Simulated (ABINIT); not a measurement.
Related calculations, starting from BN (P6_3mc).

The database entry behind the starting cell has ideal inner coordinates that were not refined, so it need not match the best structure at ambient conditions.

It takes space group P6_3mc (No. 186, hexagonal). The conventional cell has a = 2.536 Å, b = 2.536 Å, c = 4.199 Å, α = 90.00°, β = 90.00°, γ = 120.00°. Nearest to B lie 4 N at 1.56 to 1.57 Å. N has 4 B at 1.56 to 1.57 Å nearest. Farther neighbours and most contacts between anions are not listed.

```xyz
4
Lattice="2.5360 0.0000 0.0000 -1.2680 2.1962 0.0000 0.0000 0.0000 4.1990" Properties=species:S:1:pos:R:3 pbc="T T T"
B     1.2680    0.7321    0.0000
B     0.0000    1.4642    2.0995
N     1.2680    0.7321    1.5746
N     0.0000    1.4642    3.6741
```

The cell and positions come from the Crystallography Open Database and are kept as given unless a step says otherwise. This is not the form that BN usually takes at ambient conditions.

One G0W0 run on LDA (6×6×4 mesh, 136 bands, screening to 244.9 eV, Godby-Needs plasmon pole) corrected all points of the mesh. The rows give the highest filled level at some of them and its correction, each set counted from its own valence top. Program: ABINIT 10.8.3.

```
              k point  LDA level (eV)  correction (eV)
(0.333, 0.333, 0.000)          -5.453           -0.476
(0.500, 0.000, 0.500)          -3.596           -0.317
(0.500, 0.000, 0.250)          -2.712           -0.240
(0.167, 0.167, 0.250)          -2.103           -0.171
(0.333, 0.000, 0.000)          -1.683           -0.159
(0.167, 0.000, 0.250)          -1.068           -0.099
(0.000, 0.000, 0.250)         -0.3796           -0.037
```

**Question.** Fit the values against the LDA level by a straight line and predict the withheld point, (0.333, 0.167, 0.500) (LDA level = -3.325). How good is the prediction?

Least squares: the means are x = -2.428 and y = -0.214 eV; Σ(x − x̄)(y − ȳ) = 1.492 and Σ(x − x̄)² = 17.31, so the slope is 0.0862.

correction: -0.005 +0.0862 x eV, with an r.m.s. residual of 0.007 eV. It predicts -0.291 eV; the run gave -0.287 eV, a miss of +0.004 eV, 1 % of the range of the series. The prediction is good.

A rigid shift has slope zero. Here the highest filled band is stretched by 8.6 %, and over these points the correction spans 0.44 eV.

Limits: not at the basis limit; coarse k mesh.

Measured cost of this study's runs, whether or not they are used above (ABINIT, LDA, BN, 4 atoms, cutoff 36 Ha), all on 4 MPI ranks of Arm Neoverse V1, shared host:

| run | k-mesh | bands | screening cutoff | frequencies | wall time |
| --- | --- | --- | --- | --- | --- |
| SCF | 9×9×6 | – | – | – | 9.5 s |
| states at fixed density | 6×6×4 | 144 | – | – | 28 s |
| screening | 6×6×4 | 136 | 9 Ha | plasmon pole | 1.9 min |
| G0W0 self-energy | 6×6×4 | 136 | 9 Ha | plasmon pole | 25 min |

Each time is that of one step. Some steps read the files of earlier runs, which need not all be listed here.

[Paths, hosts, dates, memory and timing lines, banners, echoed tables and standing remarks are left out of the program output.]

[Logs are printed without paths, hosts, clocks, repeated set-up lines and the standing remarks that a program may print on its own settings, such as how far it seeks lower states.]

[Runs of the session that timed out or met a known fault of the program may be left out.]

[Hosts, paths, dates, database ids (printed as entryN), source tags and the programs' standing remarks are cut or masked in the printed files.]

[G0W0 gaps are taken among the corrected bands and points alone; a level outside them can change the order at an edge.]

[Where the unnamed code stands beside ABINIT at settings called matched, ABINIT's density can come from a denser mesh and the files from another edition; pairs whose starting gaps differed by over 0.03 eV were left out, so agreement reads better than it is.]
